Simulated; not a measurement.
# Optical response of a layer of PtSe2 (model structure), part 2 of 2

A sheet has no bulk dielectric constant, so the results for PtSe2 (model structure) are given per area. The cell was made here by substitution or stacking, whether or not such a phase is known.

DFT, PBE, plane-wave PAW, default files, scalar-relativistic, independent-particle optical response without local fields.

So far: The structure; Relaxation.

## 3. Ground state and bands

First the ground state: is it a metal or has it a gap?

This step: DFT, PBE, plane-wave PAW, default files, scalar-relativistic, ground state.

The cell differs from the one that the last finished run ended in (c 28.592 → 17.620 Å).

input.yaml

```yaml
crystal:
  lattice:
    - [3.7483871991, -2.9e-09, 0.0]
    - [-1.874193597, 3.2461985391, 0.0]
    - [0.0, 0.0, 17.62]
  atoms:
    - { symbol: Pt, position: [0.3333333333, 0.6666666667, 0.5] }
    - { symbol: Se, position: [0.0, 0.0, 0.5742150651] }
    - { symbol: Se, position: [0.6666666667, 0.3333333333, 0.4257849349] }
kpoints:
  mp_grid: { grid: [8, 8, 1] }
  band_path:
    path:
      - [0.0, 0.0, 0.0]
      - [0.5, 0.0, 0.0]
      - [0.33333333, 0.33333333, 0.0]
      - [0.0, 0.0, 0.0]
    npoints: 20
scf:
  occupations: { method: fermi_dirac, width: 0.05 }
  n_extra_bands: 7
hamiltonian:
  xc: pbe
  pseudopotentials: { kind: paw }
output:
  forces: true
  stress: true
  populations: true
  write_bands: true
  write_density: true
  write_potential: true
  elf: true
  volumetric_format: npy
```

Launch:

```bash
$ dft run input.yaml --threads 4 --pin off --max-ram 8192MiB --backend cpu --events-out ev --progress --plain --runs-dir out
```

Numbers of over 12 decimals in the logs are rounded to 6 here.

The program printed:

```text
[...]
Crystal: 3 atoms, lattice volume = 214.400 Å³
Basis set: ecut = 420 eV, 4175 PW (Γ), exchange–correlation on 54×54×240 points (8 copies of the dense FFT grid, shifted against one another)
Bands: 32, of which v1, the nominal top of the filled ones, is band 25 counted from 1 (24 counted from 0)
Symmetry: 12 space group operations
[...]
k-points: 10 of 64
[...]
SCF iter   1: F=—  HF=-23462.360917 eV  |F-HF|=—  |Δ(HF+E_count)|=         —  Δρ=1.67e-3  dr2=6.32e-3  ethr=1.77e-3  ⟨swp⟩=7.9  Hψ=1485  notcnv=0  defer=3
[...]
SCF iter   7: F=-23462.360522 eV  HF=-23462.360522 eV  |F-HF|=5.13e-9  |Δ(HF+E_count)|=   4.45e-8  Δρ=1.64e-6  dr2=7.47e-9  ethr=2.00e-10  ⟨swp⟩=17.3  Hψ=2452  notcnv=0
SCF 1 converged in 7 iterations: F = -23462.360522 eV  dr2 = 7.47e-9
[...]
NSCF: frozen V_eff on 61 k-points
SCF converged after 7 iterations
Free energy (F): -23462.360522 eV
[...]
Internal energy: -23462.360522 eV  (E = F + TS)
E sigma→0 (E₀):  -23462.360522 eV
Entropy (-TS):   -0.000000 eV (-0.000 meV/atom)
Fermi energy:    0.059667 eV
[...]
--- Forces (eV/Å), atoms counted from 1 ---
  atom   1  Pt     0.00000000     0.00000000     0.00000000
  atom   2  Se     0.00000000     0.00000000     0.00420296
  atom   3  Se     0.00000000     0.00000000    -0.00420296
  max |Σ_I F_I| component: 0.00e0 eV/Å
--- Stress (GPa, compression-positive) ---
       -0.002887       0.000000      -0.000000
        0.000000      -0.002887      -0.000000
       -0.000000      -0.000000       0.008284
  P = ⅓ Tr σ = 0.0008 GPa (0.008 kbar)
--- Band table (eV; the first three rows and the last of 10) ---
  k-point 0: bands = [... 21 lower, -1.8396, -1.2045, -0.6598, -0.6598, 2.2984, 2.2984, 3.8597, 4.6635, ... 3 higher]
  k-point 1: bands = [... 21 lower, -2.3326, -0.9451, -0.7406, -0.6755, 1.3980, 2.0863, 4.3801, 4.9386, ... 3 higher]
  k-point 2: bands = [... 21 lower, -2.8079, -1.2192, -1.0112, -0.8392, 0.7481, 1.9045, 4.8665, 5.2955, ... 3 higher]
  k-point 9: bands = [... 21 lower, -3.0521, -2.8196, -1.7255, -1.4886, 1.0725, 1.3827, 5.3154, 7.2471, ... 3 higher]
--- Löwdin populations: 3 sites ---
  site symbol       q [e]
     0     Pt     17.4467
     1     Se     16.1760
     2     Se     16.1760
  spilling = 0.004026 (of n_electrons = 50.000000)
```

The job ended after 3.2 s (4 threads of Intel Xeon Platinum 8559C (Emerald Rapids), shared host; peak memory 0.65 GiB).

This step gave:

```
free energy                  : -23462.3605 eV
Fermi energy                 : 0.05967 eV
gap by band count            : 1.408 eV
electrons                    : 50
symmetry operations          : 12
gap on the path              : 1.384 eV
least direct gap on the path : 1.512 eV
```

There is a gap, 1.38 eV on the path, so no carriers' term is needed.

Electronic bands along the path, in eV, zero at the Fermi level; v1 is the highest filled band, c1 the lowest empty one:

```tsv
point	v4	v3	v2	v1	c1	c2	c3	c4
Γ	-1.90	-1.26	-0.72	-0.72	2.24	2.24	3.80	4.60
halfway	-2.87	-1.28	-1.07	-0.90	0.69	1.84	4.81	5.24
M	-2.95	-2.62	-2.51	-2.05	1.67	2.00	4.01	5.51
halfway	-3.01	-2.93	-1.88	-1.65	1.25	1.52	4.76	6.60
K	-3.17	-2.87	-1.65	-1.65	1.10	1.10	5.39	7.46
halfway	-2.90	-1.54	-1.39	-0.73	1.08	1.12	5.49	5.58
Γ	-1.90	-1.26	-0.72	-0.72	2.24	2.24	3.80	4.60
```

Electrostatic potential energy in the ca plane at fractional y = 0.000, with atoms of Se within 0.2 Å of it. With pseudopotentials it is smooth inside the atoms' cores, unlike the true potential.

Ten even steps from '0' (-12 eV) to '9' (5 eV), each cell a mean:
```
99999999999999999999986001006999999999999999
99999999999999999988887300038999999999999999
99999999999999999877766654589999999999999999
99999999999999998755544578899999999999999999
99999999999999998754433578999999999999999999
99999999999999998766655677889999999999999999
99999999999999999887777521268999999999999999
99999999999999999998886100027999999999999999
99999999999999999999985003106999999999999999
```
Atoms in or near the plane, at fractional coordinates: Se at (0.57, 0.00).

Valence density in the ca plane at fractional y = 0.000, with atoms of Se within 0.2 Å of it. It is the smooth field of the valence electrons, not physical close to the nuclei.

Ten steps, logarithmic in the rise over the least value, from '0' (0 e/Å³) to '9' (32 e/Å³), each cell a mean:
```
00000000000000000000001268631000000000000000
00000000000000000000001234310000000000000000
00000000000000000011111111100000000000000000
00000000000000000111121110000000000000000000
00000000000000000112222110000000000000000000
00000000000000000011111111000000000000000000
00000000000000000000111122210000000000000000
00000000000000000000001246421000000000000000
00000000000000000000001379731000000000000000
```
Atoms in or near the plane, at fractional coordinates: Se at (0.57, 0.00).

## 4. Spectrum

With the density converged, the vertical transitions are summed over the zone.

This step: DFT, PBE, plane-wave PAW, default files, scalar-relativistic, independent-particle optical response without local fields.

input.yaml, the sections that differ from step 3:

```yaml
kpoints:
  mp_grid: { grid: [8, 8, 1] }
scf:
  occupations: { method: fixed }
output:
  optics:
    e_range: [0, 15]
    de: 0.05
    sigma: 0.1
    nscf_kmesh: { grid: [15, 15, 1] }
    bands: { spectra_wanted_up_to: 15 }
# crystal, hamiltonian: as in step 3
```

The program printed:

```text
[...]
Crystal: 3 atoms, lattice volume = 214.400 Å³
Basis set: ecut = 420 eV, 4175 PW (Γ)
Bands: 30, of which v1, the nominal top of the filled ones, is band 25 counted from 1 (24 counted from 0)
Symmetry: 12 space group operations
[...]
k-points: 10 of 64
[...]
SCF iter   1: F=—  HF=-23462.360969 eV  |F-HF|=—  |Δ(HF+E_count)|=         —  Δρ=1.66e-3  dr2=6.11e-3  ethr=1.77e-3  ⟨swp⟩=5.0  Hψ=1098  notcnv=0  defer=29
[...]
SCF iter  10: F=-23462.360502 eV  HF=-23462.360502 eV  |F-HF|=7.28e-12  |Δ(HF+E_count)|=  1.46e-11  Δρ=1.57e-8  dr2=4.80e-13  ethr=1.00e-12  ⟨swp⟩=11.5  Hψ=1100  notcnv=0
SCF 1 converged in 10 iterations: F = -23462.360502 eV  dr2 = 4.80e-13
[...]
output.optics: what the bands over the 69 summed would add to eps1, eps2 and the energy-loss function is held between a lower and an upper bound (8 Lanczos steps). eps1, eps2 and their loss function (loss_summed_bands) are given on every row as the summed bands alone make them. Along an axis, on a row where the two bounds hold the loss function to about 1 % of the greater of itself and 0.5 % of |1/eps|, its cell (loss_completed) is given, with the completed eps1 and eps2 that it is formed of (a cell that is left empty reads nan in the table and null in the record). The two bounds hold it so along every axis on all 301 rows up to 15.000 eV. [rest of the remark cut]
SCF converged after 10 iterations
Free energy (F): -23462.360502 eV
[...]
Internal energy: -23462.360502 eV  (E = F + TS)
E sigma→0 (E₀):  -23462.360502 eV
Fermi energy:    -0.659778 eV
[...]
--- Band table (eV; the first three rows and the last of 10) ---
  k-point 0: bands = [... 21 lower, -1.8396, -1.2045, -0.6598, -0.6598, 2.2985, 2.2985, 3.8600, 4.6646, ... 1 higher]
  k-point 1: bands = [... 21 lower, -2.3326, -0.9451, -0.7405, -0.6754, 1.3981, 2.0863, 4.3804, 4.9402, ... 1 higher]
  k-point 2: bands = [... 21 lower, -2.8078, -1.2192, -1.0111, -0.8392, 0.7481, 1.9046, 4.8666, 5.2954, ... 1 higher]
  k-point 9: bands = [... 21 lower, -3.0520, -2.8195, -1.7254, -1.4886, 1.0726, 1.3827, 5.3154, 7.2472, ... 1 higher]
```

The job ended after 15 s (4 threads; peak memory 1.3 GiB; 53 s of CPU time).

Read-outs, printed or worked out from the files:

* static polarisability along x: 8.546 Å
* onset (0.5 % absorbance, or the direct gap if higher): 1.551 eV
* strongest absorbance peak: 6.347 eV
* peak absorbance: 20.90 %
* least direct gap on the mesh: 1.551 eV
* bands summed: 69
* spectra valid up to: 20.59 eV
* program's estimate of the k-sum error in Im epsilon: 0.14 %
* electrons in the f-sum: 21.59

The absorbance of the free sheet, E ∥ x or y has structure finer than the step of the table below, so its rows give means over 0.5 eV, whole bins alone (the curve runs from 0 to 15 eV). Peaks (eV: height): 1.85: 19.9, 2.75: 16.2, 3.55: 11.9, 5.10: 7.80, 6.35: 20.9, 10.85: 11.7, 12.30: 15.6.

The absorbance of the free sheet, E ∥ x or y by photon energy; means over each step:

```tsv
photon energy (eV)	absorbance of the free sheet, E ∥ x or y (%)
1.0	8.9e-5
1.5	6.95
2.0	16.1
2.5	12.5
3.0	12.0
3.5	10.3
4.0	8.02
4.5	6.00
5.0	6.35
5.5	6.48
6.0	15.6
6.5	16.8
7.0	11.5
7.5	6.30
8.0	4.95
8.5	4.57
9.0	4.63
9.5	7.07
10.0	7.35
10.5	8.73
11.0	10.5
11.5	10.2
12.0	10.3
12.5	10.7
13.0	8.54
13.5	7.49
14.0	7.14
14.5	6.73
```

The Im polarisability per area, E ∥ x or y has structure finer than the step of the table below, so its rows give means over 0.5 eV, whole bins alone (the curve runs from 0 to 15 eV). Peaks (eV: height): 1.80: 21.9, 2.75: 11.1, 6.35: 6.65.

Im polarisability per area, E ∥ x or y against photon energy; means over each step:

```tsv
photon energy (eV)	Im polarisability per area, E ∥ x or y (Å)
1.0	1.1e-4
1.5	7.81
2.0	15.7
2.5	9.01
3.0	7.35
3.5	5.19
4.0	3.47
4.5	2.23
5.0	2.13
5.5	1.99
6.0	4.88
6.5	5.03
7.0	2.92
7.5	1.42
8.0	1.03
8.5	0.887
9.0	0.847
9.5	1.26
10.0	1.25
10.5	1.43
11.0	1.68
11.5	1.56
12.0	1.51
12.5	1.54
13.0	1.13
13.5	0.945
14.0	0.866
14.5	0.784
```

The Re polarisability per area, E ∥ x or y by photon energy:

```tsv
photon energy (eV)	Re polarisability per area, E ∥ x or y (Å)
0.0	8.55
0.5	8.99
1.0	10.9
1.5	22.0
2.0	-0.634
2.5	2.33
3.0	-3.29
3.5	-0.271
4.0	-2.12
4.5	-0.385
5.0	0.705
5.5	2.23
6.0	1.31
6.5	-2.81
7.0	-1.74
7.5	-2.09
8.0	-1.22
8.5	-0.849
9.0	-0.231
9.5	-0.206
10.0	-0.0436
10.5	-0.0733
11.0	-0.546
11.5	-0.507
12.0	-0.379
12.5	-1.30
13.0	-1.00
13.5	-0.981
14.0	-0.942
14.5	-0.833
15.0	-0.951
```

## 5. Static response with local fields

A static field by perturbation theory: the induced potential is included, and the Born charges come with it.

This step: DFT, PBE, plane-wave PAW, default files, scalar-relativistic, static field response by perturbation theory with local fields.

input.yaml, the sections that differ from step 4:

```yaml
crystal:
  lattice:
    - [3.7483871991, -2.9e-09, 0.0]
    - [-1.874193597, 3.2461985391, 0.0]
    - [0.0, 0.0, 17.62]
  atoms:
    - { symbol: Pt, position: [0.3333333333, 0.6666666667, 0.5] }
    - { symbol: Se, position: [0.0, 0.0, 0.5742150651] }
    - { symbol: Se, position: [0.6666666667, 0.3333333333, 0.4257849349] }
  periodic: [true, true, false]
dielectric: {}
# kpoints, scf, hamiltonian: as in step 4
# output: removed
```

The program printed:

```text
[...]
Warning: crystal.symmetry: narrowed to the stabiliser of the run's FFT grids — unitary ops 12 → 6. A dielectric: run reduces its k-points by its symmetry operations and, unless it solves one direction alone, fills in the field directions that it does not solve by them, which is exact only for operations that map its FFT grids onto themselves: under any other, a row that it fills in would bear another direction's share of the grids' error, or an atom's Born charges a like atom's. Excluded: 6 operations. The run can therefore solve more perturbations, solve them on more k-points, or both, and cost more. [rest of the remark cut]
[...]
Crystal: 3 atoms, lattice volume = 353.246 Å³
Basis set: ecut = 420 eV, 6913 PW (Γ), exchange–correlation on 54×54×400 points (8 copies of the dense FFT grid, shifted against one another)
Bands: 30, of which v1, the nominal top of the filled ones, is band 25 counted from 1 (24 counted from 0)
Symmetry: 12 space group operations
k-points: 21 of 64 (irreducible under 2 space group operations, time reversal used)
[...]
SCF iter   1: F=—  HF=-23462.368038 eV  |F-HF|=—  |Δ(HF+E_count)|=         —  Δρ=1.33e-3  dr2=6.29e-3  ethr=1.77e-3  ⟨swp⟩=6.3  Hψ=2623  notcnv=0  defer=63
[...]
SCF iter   9: F=-23462.360527 eV  HF=-23462.360527 eV  |F-HF|=9.28e-10  |Δ(HF+E_count)|=   1.78e-9  Δρ=1.11e-7  dr2=4.60e-11  ethr=1.00e-12  ⟨swp⟩=20.5  Hψ=3628  notcnv=0
SCF 1 converged in 9 iterations: F = -23462.360527 eV  dr2 = 4.60e-11
[...]
DFPT response loops at Γ: preconditioner auto → none (the input reference at scf.mixing.eps_inf says where Resta's filter doesn't serve); β = 0.50; Broyden in place of MSR1
── the response to a field inside a basis, on 12×12×1 k-points: an SCF that follows is theirs, and a resumed run solves both again ──
Bands: 26, of which v1, the nominal top of the filled ones, is band 25 counted from 1 (24 counted from 0)
k-points: 42 of 144 (irreducible under 2 space group operations, time reversal used)
[...]
Eigensolver: Dense (42 Hₖ)
SCF iter   1: F=—  HF=-23462.342331 eV  |F-HF|=—  |Δ(HF+E_count)|=         —  Δρ=1.13e-4  dr2=1.20e-5  ethr=1.00e-1
[...]
SCF iter   4: F=-23462.342337 eV  HF=-23462.342337 eV  |F-HF|=1.65e-7  |Δ(HF+E_count)|=   3.57e-7  Δρ=4.14e-6  dr2=4.83e-8  ethr=6.26e-9
SCF 1 converged in 4 iterations: F = -23462.342337 eV  dr2 = 4.83e-8
[...]
SCF converged after 9 iterations
Free energy (F): -23462.360527 eV
[...]
Internal energy: -23462.360527 eV  (E = F + TS)
E sigma→0 (E₀):  -23462.360527 eV
Fermi energy:    -5.732046 eV
[...]
--- Band table (eV; the first three rows and the last of 21) ---
  k-point 0: bands = [... 21 lower, -6.9119, -6.2767, -5.7320, -5.7320, -2.7738, -2.7738, -1.2050 (-1.2051°), -0.4554, ... 1 higher]
  k-point 1: bands = [... 21 lower, -7.4048, -6.0173, -5.8128, -5.7477, -3.6742, -2.9860, -0.6753 (-0.6757°), -0.2023, ... 1 higher]
  k-point 2: bands = [... 21 lower, -7.8801, -6.2915, -6.0834, -5.9115, -4.3241, -3.1677, -0.2065 (-0.2066°), 0.2539, ... 1 higher]
  k-point 20: bands = [... 21 lower, -7.9017, -7.5612, -7.0891, -6.1320, -4.1608, -3.5141, 0.3280, 1.1907, ... 1 higher]
  ° read free of the cell's end (the report's vacuum.weakly_bound_levels)
--- Dielectric response (ions clamped): 3 representative field directions + reference, inside a basis on a mesh of 144 k-points (Σ response iterations 15) ---
  ε∞ (high-frequency dielectric tensor):
        4.394687     0.000000     0.000000
        0.000000     4.394687     0.000000
        0.000000     0.000000     1.168305
  α∞ (the layer's polarisability for a field applied outside it; Å, Gaussian; ε∞ is over the cell's 29.031 Å):
        7.842364     0.000000     0.000000
        0.000000     7.842364     0.000000
        0.000000     0.000000     0.388817
  Born effective charges Z* (e; rows j = field, columns β = displacement):
    site 0:
         2.29181    0.00000    0.00000
         0.00000    2.29181    0.00000
         0.00000    0.00000   -0.01332
    site 1:
        -1.14590   -0.00000    0.00000
        -0.00000   -1.14590   -0.00000
        -0.00000   -0.00000    0.00666
    site 2:
        -1.14590   -0.00000   -0.00000
        -0.00000   -1.14590   -0.00000
        -0.00000   -0.00000    0.00666
  Z* charge neutrality: 1.619e-3 e pre-enforcement
  solved inside a basis spanned on kpoints, on 12×12×1 k-points, its susceptibility summed on 14×14×1: ε∞ is read to err by 2.1e-2, Z* by 2.0e-2 e (field_mesh: kpoints solves on kpoints); Z* is corrected for what the basis lacks
```

It took 35 s on 4 threads; peak memory 1.6 GiB.

This step gave:

```
static polarisability along x : 7.842 Å
```

Polarisability per area with local fields (Å):

```
7.84 0.00 0.00
0.00 7.84 0.00
0.00 0.00 0.39
```

Diagonal elements. Born, by row:

```tsv
atom	Z*xx (e)	Z*yy (e)	Z*zz (e)
Pt1	2.292	2.292	-0.013
Se2	-1.146	-1.146	0.007
Se3	-1.146	-1.146	0.007
```

The principal values of the polarisability per area with local fields are 0.39, 7.84 and 7.84 Å.

## 6. Summary of results

| Quantity | Value |
| --- | --- |
| gap on the path | 1.38 eV |
| least direct gap on the path | 1.51 eV |
| static polarisability along x | 8.55 Å |
| onset (0.5 % absorbance, or the direct gap if higher) | 1.55 eV |
| strongest absorbance peak | 6.35 eV |
| peak absorbance | 20.9 % |
| static polarisability along x (static response with local fields) | 7.84 Å |

**Reading.** At this level (PBE, independent particles) the PtSe2 sheet has a static in-plane polarisability of 8.55 Å (7.84 Å with local fields) and absorbs 11.2 % of green light at normal incidence. The gap is indirect (1.38 eV), so absorption without phonons can begin only at the direct gap of 1.51 eV. Lines 0.1 eV wide carry a tail of absorption under the direct gap, past the threshold already at 1.37 eV. In the base run the highest peak of the absorbance is 20.9 % of normally incident light, at 6.35 eV (E ∥ x, up to 15 eV). With local fields and the functional's kernel the static response is 7.84 against 8.55 for independent particles (-8 %). In the base spectrum excitons and phonon-assisted transitions are missing, and so are local fields; PBE gaps are as a rule too small, which pulls the onset down and the polarisability up. In the base run ε includes the program's bounded estimate of what the bands above those summed add. Spin-orbit coupling is left out although heavy atoms are present. In the base run the cell is 17.6 Å high, and the in-plane polarisability is (ε − 1) times that height over 4π; a run in another cell uses its own height.

[Logs are printed without paths, hosts, clocks, repeated set-up lines and the standing remarks that a program may print on its own settings, such as how far it seeks lower states.]

[Hosts, paths, dates, database ids (printed as entryN), source tags and the programs' standing remarks are cut or masked in the printed files.]
